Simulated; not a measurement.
# Al2O3 (R-3c): V_Al-V_O, q = 0, part 2 of 2

Aim: the structure, spin and electronic states of V_Al-V_O in Al2O3 (R-3c) with charge 0. The model is a cell of 80 host atoms with 1 Al and 1 O taken out.

Plane-wave PAW DFT, PBEsol and LDA; relaxation and single points of a defect supercell.

So far: Set-up; Geometry, PBEsol.

## Step 3: Single point

Level of this step: plane-wave PAW DFT, PBEsol; single point of a neutral defect supercell on the structure relaxed with PBEsol.

This run also reports how far each state near the gap is spread, and the spin density at the nuclei.

q0_M1.point/input.yaml

```yaml
crystal:
  checkpoint: "../q0_M1.relax.run"
  host: checkpoint
basis:
  ecutwfc: 420
  xc_grid: 2
hamiltonian:
  xc: pbesol
kpoints:
  mp_grid: { grid: [1, 1, 1], shift: [0.25, 0.25, 0.25] }
magnetization:
  spin_polarized: true
  initial_magnetization: 1
  spin_locking: { lock_magnetization: hard }
scf:
  occupations: { method: fixed }
  max_iter: 60
output:
  forces: true
  eigenvalues: true
  charged_corrections:
    epsilon: [3.3, 3.3, 3.26]
    static_epsilon: [9.72, 9.72, 11.81]
    defect_position: [0.525524, 0.35206, 0.448988]
  eigenstates: { localisation: true }
  populations: true
  efg: {}
checkpoint:
  read: "../q0_M1.relax.run"
  write: "../q0_M1.point.run"
  compress: false
  write_wavefunctions: false
  write_every: 100000
```

The run is started by

```console
dft run input.yaml --threads 4 --pin off --max-ram 6594MiB --backend cpu --events-out ev --progress --plain --runs-dir out
```

Numbers of over 12 decimals in the logs are rounded to 6 here.

Output:

```text
[...]
crystal.checkpoint: the structure is that of <dir>, a `relax` run, at its step 7: its result, under pbesol at a charge of 0 e; 78 atoms read, 0 with a starting moment; crystal.structure_sha256 for this input is
[...]
Crystal: 78 atoms, lattice volume = 684.980 Å³
Basis set: ecut = 420 eV, 13367 PW (Γ), exchange–correlation on 144×144×144 points (8 copies of the dense FFT grid, shifted against one another)
Bands: 266, of which v1, the nominal top of the filled ones, is band 188 counted from 1 (187 counted from 0)
Symmetry: 1 space group operations
[...]
k-points: 1
[...]
Stability of the state it starts from, as read at its close in the collinear treatment: not read negative (Ritz values of 1 − χ₀K, real part plus size of imaginary part, from 1.0 to 1.1, by its mixing steps under no symmetry); [...]
Starting moments: Σ|m| = 1 μB on 78 of 78 sites; this step starts from the density that it was given
[...]
SCF iter   1: F=—  HF=-42735.262496 eV  |F-HF|=—  |Δ(HF+E_count)|=         —  Δρ=4.98e-7 (↑9.57e-8 ↓4.98e-7)  dr2=2.79e-9  dr2_m=3.46e-10  M=1.000 μB ∫|m|=1.088 μB  β_m=0.30  ethr=2.35e-12  ⟨swp⟩=3.5  Hψ=1249  notcnv=0
[...]
SCF iter   3: F=-42735.262496 eV  HF=-42735.262496 eV  |F-HF|=8.73e-11  |Δ(HF+E_count)|=  4.00e-10  Δρ=7.37e-8 (↑7.06e-8 ↓7.37e-8)  dr2=1.08e-10  dr2_m=9.60e-12  M=1.000 μB ∫|m|=1.088 μB  ethr=1.00e-12  ⟨swp⟩=2.0  Hψ=700  notcnv=0
SCF 1 converged in 3 iterations: F = -42735.262496 eV  dr2 = 1.08e-10
[...]
SCF converged after 3 iterations
[...]
Magnetization: 1.0000 μB (188.0000 up, 187.0000 down)
Absolute magnetization: 1.0895 μB (∫|ρ↑−ρ↓|, with the PAW one-centre terms)
[...]
Per-site moments (μB) at R_I (Å): [(-0.000385629, 0.764122), (-5.9796415031406996e-5, 0.760733), (-3.4853229007007376e-6, 0.758335), [... 75 left out ...]
Free energy (F): -42735.262496 eV
[...]
Internal energy: -42735.262496 eV  (E = F + TS)
E sigma→0 (E₀):  -42735.262496 eV
Fermi energy:    7.655033 (↑ 7.525313, ↓ 7.655033) eV
[...]
--- Forces (eV/Å), atoms counted from 1 ---
  atom   1  Al    -0.00625669     0.00135028    -0.00776116
  atom   2  Al     0.00067585    -0.00050318     0.00273674
  [... 12 atoms left out ...]
  atom  15  O     -0.00116160    -0.00626622    -0.00305065
  [... 1 atom left out ...]
  atom  17  O      0.00430843    -0.00377753     0.00292858
  [... 1 atom left out ...]
  atom  19  O     -0.00295149    -0.00054056     0.00387251
  [... 5 atoms left out ...]
  atom  25  O     -0.00560434     0.00144584     0.00014214
  [... 14 atoms left out ...]
  atom  40  Al    -0.00037372    -0.00485716     0.01525698
  [... 5 atoms left out ...]
  atom  46  O      0.00426384     0.00355963     0.00417444
  [... 1 atom left out ...]
  atom  48  O     -0.00343783     0.00196190    -0.00361310
  [... 2 atoms left out ...]
  atom  51  Al     0.00467415    -0.00931720     0.01813451
  atom  52  Al    -0.00292633     0.00745868    -0.00651208
  [... 2 atoms left out ...]
  atom  55  O     -0.00107649     0.00154020    -0.00137487
  [... 23 atoms left out ...]
  max |Σ_I F_I| component: 1.38e-5 eV/Å
--- PAW observables at the nuclei: V_zz in 10²¹ V/m², potentials from the cell's mean, atoms counted from 1 ---
  [... 28 lines on atoms farther from the defect left out ...]
  atom  15  O  V_zz =    -4.272146   η = 0.4435   by run symmetry: allowed
            electrostatic potential = -624.005144 V   contact ρ = 2141.250163 e/Å³   contact ρ_s (e/Å³): all electrons -0.007621, valence -0.007104
  [... 2 lines on atoms farther from the defect left out ...]
  atom  17  O  V_zz =    -4.234841   η = 0.9019   by run symmetry: allowed
[...]
atom  19  O  V_zz =    +3.953101   η = 0.9310   by run symmetry: allowed
[...]
atom  25  O  V_zz =    -3.920183   η = 0.9652   by run symmetry: allowed
[...]
atom  40  Al V_zz =    +3.259582   η = 0.1853   by run symmetry: allowed
[...]
atom  46  O  V_zz =    -3.144079   η = 0.7287   by run symmetry: allowed
[...]
atom  48  O  V_zz =    -3.274827   η = 0.7117   by run symmetry: allowed
[...]
atom  51  Al V_zz =    +2.616936   η = 0.5852   by run symmetry: allowed
[...]
atom  52  Al V_zz =    +1.890320   η = 0.5815   by run symmetry: allowed
[...]
atom  55  O  V_zz =    -3.179499   η = 0.8075   by run symmetry: allowed
[...]
--- Band table (eV) ---
[...]
--- Löwdin populations: 78 sites ---
  site symbol       q [e]    m [muB]
     0     Al      1.7329    -0.0028
     1     Al      1.7346    -0.0005
  [... 12 atoms left out ...]
    14      O      6.7651     0.0003
  [... 1 atom left out ...]
    16      O      6.7930     0.0493
  [... 1 atom left out ...]
    18      O      6.6887     0.2947
  [... 5 atoms left out ...]
    24      O      6.6921     0.2872
  [... 14 atoms left out ...]
    39     Al      1.6934    -0.0007
  [... 5 atoms left out ...]
    45      O      6.7962     0.0662
  [... 1 atom left out ...]
    47      O      6.7775     0.0009
  [... 2 atoms left out ...]
    50     Al      1.6854    -0.0012
    51     Al      1.7052    -0.0004
  [... 2 atoms left out ...]
    54      O      6.7761     0.0108
  [... 23 atoms left out ...]
  spilling = 0.008155 (of n_electrons = 375.000000)
```

It took 23 s on 4 threads of Arm Neoverse V2, shared host; peak memory 2 GiB; 88 s of CPU time.

Reading the cycles: dr2 is the Hartree energy of the density residual (eV), the measure of convergence; HF is the Harris–Foulkes estimate of the energy, which meets the free energy F at convergence.

From eigenstates.tsv, first k-point; energies on the run's zero. The participation number counts the atoms that a state is spread over, of 78; bands count from 0.

| spin | band | energy (eV) | occupation | participation | largest share on | share |
| --- | --- | --- | --- | --- | --- | --- |
| down | 181 | 7.029 | 1.00 | 31.8 | O9 | 0.08 |
| down | 182 | 7.069 | 1.00 | 24.3 | O9 | 0.13 |
| down | 183 | 7.211 | 1.00 | 12.6 | O25 | 0.19 |
| down | 184 | 7.467 | 1.00 | 6.3 | O17 | 0.36 |
| down | 185 | 7.526 | 1.00 | 5.4 | O46 | 0.40 |
| down | 186 | 7.655 | 1.00 | 3.8 | O24 | 0.49 |
| down | 187 | 7.765 | 0.00 | 6.8 | O19 | 0.26 |
| down | 188 | 11.621 | 0.00 | 10.3 | Al40 | 0.23 |
| down | 189 | 13.799 | 0.00 | 71.7 | Al40 | 0.03 |
| down | 190 | 14.922 | 0.00 | 32.0 | Al51 | 0.10 |
| down | 191 | 15.166 | 0.00 | 20.3 | Al40 | 0.15 |
| up | 182 | 7.001 | 1.00 | 26.1 | O9 | 0.10 |
| up | 183 | 7.065 | 1.00 | 26.3 | O9 | 0.11 |
| up | 184 | 7.176 | 1.00 | 11.7 | O25 | 0.19 |
| up | 185 | 7.328 | 1.00 | 7.7 | O17 | 0.29 |
| up | 186 | 7.445 | 1.00 | 6.2 | O46 | 0.30 |
| up | 187 | 7.525 | 1.00 | 3.8 | O24 | 0.49 |
| up | 188 | 11.617 | 0.00 | 10.3 | Al40 | 0.23 |
| up | 189 | 13.791 | 0.00 | 71.8 | Al40 | 0.03 |
| up | 190 | 14.914 | 0.00 | 32.9 | Al51 | 0.10 |
| up | 191 | 15.160 | 0.00 | 19.9 | Al40 | 0.15 |
| up | 192 | 15.733 | 0.00 | 26.6 | Al52 | 0.12 |

Under PBEsol at one point at (¼, ¼, ¼), the highest filled state is spin down, spread over 4 of 78 atoms, and the lowest empty one, 0.11 eV above it, is spin down, spread over 7 of 78 atoms.

Valence electrons by atom (Löwdin), nearest atoms first, with the excess over far atoms of the same element, which can also hold differences between inequivalent host sites (the log counts sites from 0):

| atom | distance from the centre (Å) | electrons | excess |
| --- | --- | --- | --- |
| O17 | 2.24 | 6.793 | 0.015 |
| O46 | 2.27 | 6.796 | 0.018 |
| Al51 | 2.35 | 1.685 | -0.048 |
| O19 | 2.38 | 6.689 | -0.089 |
| O25 | 2.39 | 6.692 | -0.086 |
| O15 | 2.65 | 6.765 | -0.013 |
| Al40 | 2.71 | 1.693 | -0.040 |
| Al52 | 2.85 | 1.705 | -0.028 |

The largest moments in the atoms' spheres: O19 0.23, O25 0.23, O77 0.06, O74 0.06, O24 0.05, O46 0.05 μB.

Isotropic hyperfine couplings from the contact spin densities (Fermi contact term with core polarisation, no dipolar part), the largest:

| atom | isotope | distance from the centre (Å) | contact spin density (e/Å³) | A (MHz) |
| --- | --- | --- | --- | --- |
| O25 | 17O | 2.39 | 0.209 | -18.7 |
| O19 | 17O | 2.38 | 0.194 | -17.4 |
| Al32 | 27Al | 3.49 | -0.0627 | -10.8 |
| Al62 | 27Al | 3.44 | -0.0591 | -10.2 |
| Al69 | 27Al | 4.95 | -0.0582 | -10.0 |
| Al33 | 27Al | 3.89 | -0.0577 | -10.0 |
| Al10 | 27Al | 3.05 | -0.0531 | -9.2 |
| Al61 | 27Al | 2.95 | -0.0529 | -9.1 |
| Al20 | 27Al | 3.72 | -0.0504 | -8.7 |
| O77 | 17O | 4.42 | 0.0535 | -4.8 |

## Step 4: Single point on the relaxed structure, LDA

LDA on the same structure is run to see how far the result rests on the functional, though not on the errors that semilocal functionals share.

q0_M1.lda/input.yaml

```yaml
crystal:
  checkpoint: "../q0_M1.relax.run"
  host: checkpoint
basis:
  ecutwfc: 420
  xc_grid: 2
hamiltonian:
  xc: lda
kpoints:
  mp_grid: { grid: [1, 1, 1], shift: [0.25, 0.25, 0.25] }
magnetization:
  spin_polarized: true
  initial_magnetization: 1
  spin_locking: { lock_magnetization: hard }
scf:
  occupations: { method: fermi_dirac, width: 0.01 }
  max_iter: 60
output:
  forces: true
  eigenvalues: true
  charged_corrections:
    epsilon: [3.3, 3.3, 3.26]
    static_epsilon: [9.72, 9.72, 11.81]
    defect_position: [0.525524, 0.35206, 0.448988]
checkpoint:
  write: "../q0_M1.lda.run"
  compress: false
  write_wavefunctions: false
  write_every: 100000
```

Output:

```text
[...]
Crystal: 78 atoms, lattice volume = 684.980 Å³
Basis set: ecut = 420 eV, 13367 PW (Γ), exchange–correlation on 144×144×144 points (8 copies of the dense FFT grid, shifted against one another)
Bands: 266, of which v1, the nominal top of the filled ones, is band 188 counted from 1 (187 counted from 0)
Symmetry: 1 space group operations
[...]
k-points: 1
[...]
Starting moments: Σ|m| = 1 μB on 2 of 78 sites
[...]
SCF iter   1: F=—  HF=-42149.605657 eV  |F-HF|=—  |Δ(HF+E_count)|=         —  Δρ=5.84e-2 (↑5.81e-2 ↓5.84e-2)  dr2=9.07e1  dr2_m=2.02e-1  M=1.000 μB ∫|m|=1.058 μB  β_m=0.30  ethr=3.10e-3  ⟨swp⟩=6.0  Hψ=2261  notcnv=0  defer=134
[...]
--- Forces (eV/Å), atoms counted from 1 ---
  atom   1  Al     0.00129557     0.00761873     0.05930787
  atom   2  Al    -0.00261288     0.00486236     0.00141781
  [... 12 atoms left out ...]
  atom  15  O      0.03202300     0.00964154     0.01111199
  [... 1 atom left out ...]
  atom  17  O      0.04807546    -0.06669126    -0.12389696
  [... 1 atom left out ...]
  atom  19  O     -0.16985136    -0.16135312     0.10171498
  [... 5 atoms left out ...]
  atom  25  O     -0.05454592     0.22484644     0.09402007
  [... 14 atoms left out ...]
  atom  40  Al     0.05188982     0.12476683     0.10654731
  [... 5 atoms left out ...]
  atom  46  O      0.02313128     0.05899768    -0.12802868
  [... 1 atom left out ...]
  atom  48  O      0.00476010     0.01033905     0.02372520
  [... 2 atoms left out ...]
  atom  51  Al     0.01128655    -0.08228142    -0.04082461
  atom  52  Al     0.03136317    -0.05342681     0.02619546
  [... 2 atoms left out ...]
  atom  55  O      0.02766191    -0.04004572     0.01403536
  [... 23 atoms left out ...]
  max |Σ_I F_I| component: 5.44e-6 eV/Å
--- Band table (eV) ---
[...]
[key lines of the parts left out:]
SCF converged after 20 iterations
Magnetization: 1.0000 μB (188.0000 up, 187.0000 down)
Free energy (F): -42119.668911 eV
Fermi energy:    7.446749 (↑ 9.307155, ↓ 7.446749) eV
```

The job ended after 37 s (4 threads; peak memory 2 GiB; 2.4 min of CPU time).

Under LDA at one point at (¼, ¼, ¼) the largest force component on this structure is 0.22 eV/Å, so it isn't at rest in these settings. Filled and empty levels lie 0.11 eV apart, against 0.11 eV under PBEsol at the same k-points.

The largest moments in the atoms' spheres: O19 0.23, O25 0.22, O77 0.06, O24 0.06, O74 0.06, O46 0.05 μB.

## Step 5: One more run at this charge

The same structure is run with another model, to see what that does to the forces and levels; the change is named below.

q0_M1.try1/input.yaml

```yaml
crystal:
  lattice:
    - [4.77386743, 2.75619364, 8.67653806]
    - [-4.77386743, 2.75619364, 8.67653806]
    - [0.0, -5.51238729, 8.67653806]
  atoms:
    - { symbol: Al, position: [0.33291948, 0.33145372, 0.33143598] }
    - { symbol: Al, position: [0.07416951, 0.07556169, 0.07213737] }
[... 12 atom lines left out ...]
    - { symbol: O, position: [0.47734377, 0.13036773, 0.76558539] }
[... 1 atom line left out ...]
    - { symbol: O, position: [0.37366107, 0.20795903, 0.53378715] }
[... 1 atom line left out ...]
    - { symbol: O, position: [0.26209895, 0.47945541, 0.63735249] }
[... 5 atom lines left out ...]
    - { symbol: O, position: [0.47684721, 0.64123602, 0.26137847] }
[... 14 atom lines left out ...]
    - { symbol: Al, position: [0.85074112, 0.33358662, 0.30371575] }
[... 5 atom lines left out ...]
    - { symbol: O, position: [0.53496271, 0.36904329, 0.21382618] }
[... 1 atom line left out ...]
    - { symbol: O, position: [0.78102236, 0.46961386, 0.1254567] }
[... 2 atom lines left out ...]
    - { symbol: Al, position: [0.56017875, 0.06376171, 0.58085024] }
    - { symbol: Al, position: [0.67997399, 0.1669044, 0.69352076] }
[... 2 atom lines left out ...]
    - { symbol: O, position: [0.53152187, 0.37345608, 0.71121242] }
[... 5 atom lines left out ...]
    - { symbol: Al, position: [0.5673505, 0.56482553, 0.08892824] }
[... 1 atom line left out ...]
    - { symbol: O, position: [0.72317524, 0.52308023, 0.37305851] }
[... 14 atom lines left out ...]
    - { symbol: O, position: [0.77013685, 0.98814355, 0.61860913] }
  host:
    repeats: [2, 2, 2]
    atoms:
      - { symbol: Al, position: [0.64792089, 0.64792089, 0.64792089] }
      - { symbol: Al, position: [0.85207911, 0.85207911, 0.85207911] }
      # ... 8 more atoms of the perfect host
basis:
  ecutwfc: 420
  xc_grid: 4
hamiltonian:
  xc: pbe
kpoints:
  mp_grid: { grid: [1, 1, 1], shift: [0.25, 0.25, 0.25] }
magnetization:
  spin_polarized: true
  initial_magnetization: 1
  spin_locking: { lock_magnetization: hard }
scf:
  occupations: { method: fixed }
  max_iter: 60
output:
  forces: true
  eigenvalues: true
  charged_corrections:
    epsilon: [3.3, 3.3, 3.26]
    static_epsilon: [9.72, 9.72, 11.81]
    defect_position: [0.525524, 0.35206, 0.448988]
```

Output:

```text
[...]
Crystal: 78 atoms, lattice volume = 684.980 Å³
Basis set: ecut = 420 eV, 13367 PW (Γ), exchange–correlation on 288×288×288 points (64 copies of the dense FFT grid, shifted against one another)
Bands: 266, of which v1, the nominal top of the filled ones, is band 188 counted from 1 (187 counted from 0)
Symmetry: 1 space group operations
[...]
k-points: 1
[...]
Starting moments: Σ|m| = 1 μB on 78 of 78 sites
[...]
SCF iter   1: F=—  HF=-43473.048896 eV  |F-HF|=—  |Δ(HF+E_count)|=         —  Δρ=6.47e-2 (↑6.46e-2 ↓6.47e-2)  dr2=1.09e2  dr2_m=4.24e-1  M=1.000 μB ∫|m|=1.018 μB  β_m=0.30  ethr=3.10e-3  ⟨swp⟩=5.0  Hψ=1798  notcnv=0  defer=152
[...]
SCF iter  21: F=-43442.076966 eV  HF=-43442.076966 eV  |F-HF|=2.33e-10  |Δ(HF+E_count)|=  8.73e-10  Δρ=2.60e-7 (↑1.12e-7 ↓2.60e-7)  dr2=5.73e-10  dr2_m=1.04e-10  M=1.000 μB ∫|m|=1.085 μB  ethr=5.33e-12  ⟨swp⟩=2.0  Hψ=831  notcnv=0
SCF 1 converged in 21 iterations: F = -43442.076966 eV  dr2 = 5.73e-10
[...]
SCF converged after 21 iterations
[...]
Magnetization: 1.0000 μB (188.0000 up, 187.0000 down)
Absolute magnetization: 1.0871 μB (∫|ρ↑−ρ↓|, with the PAW one-centre terms)
[...]
Per-site moments (μB) at R_I (Å): [(-0.000353284, 0.764122), (-5.4170914527632014e-5, 0.760733), (-2.619870487511692e-6, 0.758335), [... 75 left out ...]
Free energy (F): -43442.076966 eV
[...]
Internal energy: -43442.076966 eV  (E = F + TS)
E sigma→0 (E₀):  -43442.076966 eV
Fermi energy:    7.786929 (↑ 7.649066, ↓ 7.786929) eV
[...]
--- Forces (eV/Å), atoms counted from 1 ---
  atom   1  Al    -0.00741561     0.00082890    -0.00050241
  atom   2  Al    -0.00066427    -0.00189749    -0.01740351
  [... 12 atoms left out ...]
  atom  15  O     -0.04434392    -0.01150654    -0.01060938
  [... 1 atom left out ...]
  atom  17  O      0.00613762     0.00886571     0.07818374
  [... 1 atom left out ...]
  atom  19  O      0.11295829     0.07274724    -0.03831080
  [... 5 atoms left out ...]
  atom  25  O      0.00538366    -0.13472537    -0.03746221
  [... 14 atoms left out ...]
  atom  40  Al    -0.01200302    -0.03359043    -0.01303721
  [... 5 atoms left out ...]
  atom  46  O      0.00752069    -0.00130745     0.07869840
  [... 1 atom left out ...]
  atom  48  O      0.04018822    -0.02844712    -0.01240723
  [... 2 atoms left out ...]
  atom  51  Al    -0.01361459     0.01828141     0.02929300
  atom  52  Al    -0.01495336     0.03386553    -0.01489617
  [... 2 atoms left out ...]
  atom  55  O      0.02382102     0.06512184    -0.02647953
  [... 23 atoms left out ...]
  max |Σ_I F_I| component: 1.56e-5 eV/Å
--- Band table (eV) ---
[...]
```

Run time: 53 s. Hardware: 4 threads; peak memory 2.7 GiB; 3.5 min of CPU time.

The change under test: hamiltonian.xc = "pbe" (was "pbesol") and basis.xc_grid = 4 (was 2). Keys that steer the run, such as step limits, occupations and the start, can differ too, as the input shows.

With another functional, other potentials or another cell content the total energies don't compare. The largest force component is 0.135 eV/Å, against 0.018 at the end of the first run.

From the caveats of place-levels on the PBEsol run of this state at one point at (¼, ¼, ¼), each cut to its opening words:

- charge 0 (1 μB): its displacements don't fall off away from the defect: farther atoms stand 0.031 Å off the host's places

## Step 6: Summary of results

```yaml
charge: 0
total_moment: 1.00 μB, locked in the input
energy_gained_in_the_first_finished_relaxation_of_this_state_as_set_up: 5.22 eV, from the randomly displaced start
largest_displacement_from_the_ideal_sites_pbesol: 0.26 Å
atoms_nearest_to_the_centre_pbesol: O 2.24, O 2.27, Al 2.35, O 2.38, O 2.39, O 2.65, Al 2.71 Å
highest_filled_state_at_the_first_k_point: spin down, spread over 4 of 78 atoms
lowest_empty_state_at_the_first_k_point: 0.11 eV above it, spin down, spread over 7 of 78 atoms
largest_moment_in_an_atom_s_sphere: 0.23 μB on O19; 1 other comes within a tenth of that
largest_contact_hyperfine_coupling: -18.7 MHz (17O, O25)
largest_moment_in_an_atom_s_sphere: 0.23 μB on O19; 1 other comes within a tenth of that
```

In words: At charge 0 the cell relaxes by 5.22 eV from its start (a figure that depends in part on that start) in its first finished relaxation; after the last one (PBEsol) atoms stand up to 0.26 Å from the ideal sites; at the first k-point the highest filled state is spread over 4 of 78 atoms and the lowest empty one lies 0.11 eV above it. place-levels (PBEsol) holds charge 0 at 1 μB, and puts (+1/0) at 0.26 eV and (0/−1) at 0.96 eV above the valence top, with a gap of 6.03 eV. The energy fell by 5.218 eV from the randomly displaced start; against the sites as typed, Al40 ends farthest off, by 0.26 Å, once the mean shift is taken out. Limits: one k-point off the zone centre stands for the whole zone; PBEsol makes the gap too small and tends to spread out bound carriers.

[Logs are printed without paths, hosts, clocks, repeated set-up lines and the standing remarks that a program may print on its own settings, such as how far it seeks lower states.]

[Hosts, paths, dates, database ids (printed as entryN), source tags and the programs' standing remarks are cut or masked in the printed files.]

[A defect's name tells the site on which it was built; relaxed atoms can leave that site.]

[For some hosts the program warned that the k-mesh of the response run may be too coarse for force constants and the static dielectric constant; such warnings are not shown here.]
